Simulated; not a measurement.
# Optical spectrum of ZnH2S2 (model structure), level by level, part 2 of 2

Aim: to see which settings the spectrum of ZnH2S2 (model structure) depends on, and what each costs. The structure is a model built here, which may or may not match a known phase. It was built so: All Mn replaced by Zn and O replaced by S in the P-3m1 structure of MnH2O2.

DFT, PBE, plane-wave PAW, default files, scalar-relativistic, independent-particle optical response without local fields.

So far, electronic dielectric constant ε∞, mean over x, y and z (by symmetry where fewer were run): step 3 (spectrum, PBE, no local fields) 5.05; step 4 (static response, r2SCAN) 4.19.

## 8. Spin-orbit coupling

Spin-orbit coupling splits p, d and f bands, most on heavy atoms, and doubles the states to solve for.

This step: DFT, PBE, plane-wave PAW, default files, with spin-orbit coupling, independent-particle optical response without local fields.

Contents of input.yaml:

```yaml
crystal:
  lattice:
    - [3.9024483996, 3.0e-09, 0.0]
    - [-1.9512242024, 3.3796194495, 0.0]
    - [0.0, 0.0, 6.2746544598]
  atoms:
    - { symbol: Zn, position: [0.0, 0.0, 0.0] }
    - { symbol: S, position: [0.6666666667, 0.3333333333, 0.8088451515] }
    - { symbol: S, position: [0.3333333333, 0.6666666667, 0.1911548485] }
    - { symbol: H, position: [0.6666666667, 0.3333333333, 0.5926165999] }
    - { symbol: H, position: [0.3333333333, 0.6666666667, 0.4073834001] }
kpoints:
  mp_grid: { grid: [7, 7, 4] }
scf:
  occupations: { method: fixed }
hamiltonian:
  xc: pbe
  pseudopotentials: { kind: paw_fr }
magnetization:
  noncollinear: true
  spin_orbit: true
output:
  optics:
    e_range: [0, 15]
    de: 0.05
    sigma: 0.1
    nscf_kmesh: { grid: [7, 7, 4] }
    bands: { spectra_wanted_up_to: 15 }
```

Run with:

```sh
> dft run input.yaml --threads 2 --pin off --max-ram 5120MiB --backend cpu --events-out ev --progress --plain --runs-dir out
```

Numbers of over 12 decimals in the logs are rounded to 6 here.

The program printed:

```text
[...]
Crystal: 5 atoms, lattice volume = 82.755 Å³
Basis set: ecut = 420 eV, 1641 PW (Γ)
Bands: 36, of which v1, the nominal top of the filled ones, is band 26 counted from 1 (25 counted from 0)
[...]
k-points: 28 of 196
[...]
SCF 1 converged in 13 iterations: F = -5156.255453 eV  dr2 = 5.63e-12
[...]
SCF converged after 13 iterations
Magnetization: |M| = 0.0000 μB,  M = (+0.0000, +0.0000, +0.0000) μB
[...]
Free energy (F): -5156.255453 eV
[...]
Fermi energy:    3.092580 eV
[...]
(head of the table of spectra)
# eps_inf(xx yy zz) = 5.155238 5.155238 4.842487
# eps_inf_bands = all
# eps_inf_summed_bands(xx yy zz) = 5.105738 5.105738 4.798058
# eps_inf_completed(xx yy zz) = 5.155238 5.155238 4.842487
# k_sum = mesh_cells
# eps2_relative_error = 0.0006
# eps_inf_relative_error = 0.0038
# f_sum_n_eff(xx yy zz) = 14.559440 14.559440 15.087676 of n_electrons = 26.000000
# f_sum_n_eff_momentum_only(xx yy zz) = 17.446056 17.446056 18.092524
# n_bands = 79
# n_bands_set_by = photon_energy
# valid_up_to_ev = 21.899011
# evaluated_top_ev = 39.100000
# all_electron_strengths = true
# band_completion = completed
# lanczos_steps = 8
# wanted_up_to_ev = 15.000000
# change_inside_cells = 0.0002 (estimated)
```

The job ended after 9.7 min (2 threads of Arm Neoverse V1, shared host; peak memory 1.4 GiB).

This step gave:

```
electronic dielectric constant ε∞, mean over x, y and z (by symmetry where fewer were run)                                                          : 5.051
absorption onset, first axis (α over 10⁴ cm⁻¹, or the direct gap if that lies higher)                                                               : 2.651 eV
main peak of Im epsilon, first axis                                                                                                                 : 5.143 eV
photocurrent from vertical transitions in a film 500 nm thick on a perfect mirror (two passes), AM1.5G, no front reflection, all carriers collected : 4.361 mA/cm²
least direct gap on the mesh                                                                                                                        : 2.634 eV
bands summed                                                                                                                                        : 79
spectra valid up to                                                                                                                                 : 21.90 eV
program's estimate of the k-sum error in Im epsilon                                                                                                 : 0.06 %
electrons in the f-sum                                                                                                                              : 14.56
```

The runs together, line E ∥ x or y. Im ε, E ∥ x or y against photon energy; read off at these points:

```tsv
photon energy (eV)	base run	spin-orbit coupling
2.0	0	0
3.0	1.17	1.17
4.0	3.39	3.40
5.0	9.31	9.34
5.2	13.0	13.0
6.0	4.66	4.66
7.0	6.76	6.70
8.0	3.70	3.69
9.0	4.02	4.03
10.0	2.93	2.92
11.0	2.09	2.08
12.0	1.65	1.66
13.0	2.26	2.23
14.0	0.892	0.901
15.0	0.771	0.774
16.0	0.594	-
17.0	0.515	-
18.0	0.437	-
19.0	0.337	-
20.0	0.285	-
21.0	0.207	-
22.0	0.192	-
23.0	0.159	-
24.0	0.135	-
25.0	0.127	-
26.0	0.114	-
27.0	0.0884	-
28.0	0.0871	-
29.0	0.0859	-
30.0	0.0790	-
```

ε∞ stays at 5.05, the least direct gap goes from 2.65 to 2.63 eV, the onset stays at 2.65 eV and the main peak stays at 5.14 eV, at 5.9 times the base run's time.

## 9. The ladder

Missteps, static runs and runs along another axis are left out of this table.

Times are for 2 threads of Arm Neoverse V1, shared host. Results by setting:

```tsv
no.	run	electronic dielectric constant ε∞, mean over x, y and z (by symmetry where fewer were run)	least direct gap on the mesh (eV)	absorption onset, first axis (α over 10⁴ cm⁻¹, or the direct gap if that lies higher) (eV)	main peak of Im epsilon, first axis (eV)	time	memory (GiB)
1	spectrum	5.050	2.651	2.654	5.144	99 s	0.75
2	cutoff, 700 eV	5.050	2.652	2.655	5.144	2.1 min	0.94
3	functional r2SCAN	4.544	3.234	3.234	5.628	2.3 min	0.97
4	spin-orbit coupling	5.051	2.634	2.651	5.143	9.7 min	1.4
```

## 10. Outcome

```
electronic dielectric constant ε∞, mean over x, y and z (by symmetry where fewer were run) (independent particles)                                  : 5.05
absorption onset, first axis (α over 10⁴ cm⁻¹, or the direct gap if that lies higher)                                                               : 2.65 eV
main peak of Im epsilon, first axis                                                                                                                 : 5.14 eV
centre of weight of the strongest loss peak in the window, first axis                                                                               : 18.4 eV
photocurrent from vertical transitions in a film 500 nm thick on a perfect mirror (two passes), AM1.5G, no front reflection, all carriers collected : 4.26 mA/cm²
electronic dielectric constant ε∞, mean over x, y and z (by symmetry where fewer were run) (static response, r2SCAN)                                : 4.19
```

What this shows: ε∞, missteps apart, moves most in “functional r2SCAN” (-10 %). It changes by under 1 % in “spin-orbit coupling” and “cutoff, 700 eV”. Absorption passes 10⁴ cm⁻¹ from the direct gap on, 2.65 eV, inside the visible range. Across the runs of step 9 the electronic dielectric constant ε∞, mean over x, y and z (by symmetry where fewer were run) runs from 4.54 (functional r2SCAN) to 5.05 (spin-orbit coupling), while the wall time spans a factor of 5.9. In the base spectrum excitons and phonon-assisted transitions are missing, and so are local fields; PBE gaps are as a rule too small, which pulls the onset down and ε∞ up. In the base run ε includes the program's bounded estimate of what the bands above those summed add. The cell grew by 28 % in the relaxation, which can come from the guessed start or, where layers or molecules are weakly bound, from the missing dispersion term; a larger cell lowers ε.

[Logs are printed without paths, hosts, clocks, repeated set-up lines and the standing remarks that a program may print on its own settings, such as how far it seeks lower states.]

[Hosts, paths, dates, database ids (printed as entryN), source tags and the programs' standing remarks are cut or masked in the printed files.]
